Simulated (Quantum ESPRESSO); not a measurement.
# CoS2 monolayer: does it carry moments?

Aim: find out whether CoS2 monolayer keeps magnetic moments.

Main program and level: Quantum ESPRESSO 7.5; PBE with U = 2.62 eV on Co d, ortho-atomic projectors; plane waves, U on orthogonalised atomic orbitals unless named otherwise, collinear spin, no spin–orbit coupling.

Report form: the programs' logs are mostly left out.

### Step 1. The structure

The cell holds 3 atoms: 1 Co and 2 S. Its edges and angles: a = 3.210 Å, b = 3.210 Å, c = 17.539 Å, α = 90.0°, β = 90.0°, γ = 120.0°. It derives from CoS2. one layer cut from the bulk crystal, unrelaxed, 15 A of vacuum. Vacuum lies along c.

The cell comes from a database of computed structures, and need not be the one that the compound takes in experiment.

### Step 2. A first run with parallel moments

One run in the crystal's own cell, under PBE with U = 2.62 eV on Co d, ortho-atomic projectors, Quantum ESPRESSO with GBRV potentials, shows which elements keep a moment. Transition or f elements with 0.3 μB or more enter the spin model; moments induced on other atoms do not.

pw.in

```
&control
  calculation = 'scf'
  prefix = 'pw'
  outdir = './tmp/'
  pseudo_dir = './pseudo/'
  verbosity = 'low'
/
&system
  ibrav = 0
  nat = 3
  ntyp = 2
  ecutwfc = 45
  ecutrho = 360
  nbnd = 25
  occupations = 'smearing'
  smearing = 'fd'
  degauss = 0.00367493
  nspin = 2
  starting_magnetization(1) = 0.1765
/
&electrons
  conv_thr = 7.5e-09
  electron_maxstep = 120
  mixing_beta = 0.3
  mixing_mode = 'plain'
/
ATOMIC_SPECIES
  Co 58.9332 Co.upf
  S 32.0600 S.upf
CELL_PARAMETERS angstrom
  3.20972585 0.00000000 0.00000000
  -1.60486293 2.77970413 0.00000000
  0.00000000 0.00000000 17.53873500
ATOMIC_POSITIONS crystal
  Co 0.00000000 0.00000000 0.50000000
  S 0.33333333 0.66666667 0.57237500
  S 0.66666667 0.33333333 0.42762500
K_POINTS automatic
  9 9 1 0 0 0
HUBBARD {ortho-atomic}
U Co-3d 2.62
```

On the command line:

```bash
$ OMP_NUM_THREADS=1 mpirun -n 4 pw.x -nk 4 -in pw.in > pw.out
```

It took 49 s on 4 MPI ranks of Arm Neoverse V1, shared host; peak memory 0.91 GiB; 3.3 min of CPU time.

No atom keeps a moment above 0.05 μB.

The run ends non-magnetic; no element reaches 0.3 μB.

### Step 3. Parallel start

The parallel start is run again with a narrower occupation width, which is kinder to small moments.

Edit pw.in of step 2 so:

```diff
@@ -16,3 +16,3 @@
   smearing = 'fd'
-  degauss = 0.00367493
+  degauss = 0.00293995
   nspin = 2
```

Elapsed: 56 s, on 4 MPI ranks; peak memory 0.91 GiB.

No atom keeps a moment above 0.05 μB.

The run ends non-magnetic.

### Step 4. Compensated q=(0,1/2,0) +− start

Some crystals lose a parallel moment but keep an opposed one, so this pattern is tried.

pw.in

```
&control
  calculation = 'scf'
  prefix = 'pw'
  outdir = './tmp/'
  pseudo_dir = './pseudo/'
  verbosity = 'low'
/
&system
  ibrav = 0
  nat = 6
  ntyp = 3
  ecutwfc = 45
  ecutrho = 360
  nbnd = 41
  occupations = 'smearing'
  smearing = 'fd'
  degauss = 0.00293995
  nspin = 2
  starting_magnetization(1) = 0.1765
  starting_magnetization(2) = -0.1765
/
&electrons
  conv_thr = 1.5e-08
  electron_maxstep = 120
  mixing_beta = 0.3
  mixing_mode = 'plain'
/
ATOMIC_SPECIES
  Co1 58.9332 Co.upf
  Co2 58.9332 Co.upf
  S 32.0600 S.upf
CELL_PARAMETERS angstrom
  3.20972585 0.00000000 0.00000000
  -3.20972585 5.55940826 0.00000000
  0.00000000 0.00000000 17.53873500
ATOMIC_POSITIONS crystal
  Co1 0.00000000 0.00000000 0.50000000
  Co2 0.00000000 0.50000000 0.50000000
  S 0.33333333 0.33333333 0.57237500
  S 0.33333333 0.83333333 0.57237500
  S 0.66666667 0.16666667 0.42762500
  S 0.66666667 0.66666667 0.42762500
K_POINTS automatic
  10 5 1 0 0 0
HUBBARD {ortho-atomic}
U Co1-3d 2.62
U Co2-3d 2.62
```

The job ended after 4.9 min (4 MPI ranks; peak memory 1.9 GiB).

No atom keeps a moment above 0.05 μB.

The run ends non-magnetic.

### Step 5. Outcome

```json
{"start “parallel +”": "non-magnetic", "start “compensated q=(0,1/2,0) +−”": "non-magnetic"}
```

CoS2 monolayer keeps no moment at this level from any start that finished.

[Logs and program files are shortened in this print: banners, set-up blocks, solver, clock and traceback lines can be left out without a mark of their own.]

[Logs are printed without paths, hosts, clocks, repeated set-up lines and the standing remarks that a program may print on its own settings, such as how far it seeks lower states.]

[Hosts, paths, dates, database ids (printed as entryN), source tags and the programs' standing remarks are cut or masked in the printed files.]

[Where a cell is said to come from a database of computed structures, the database is the Materials Project.]
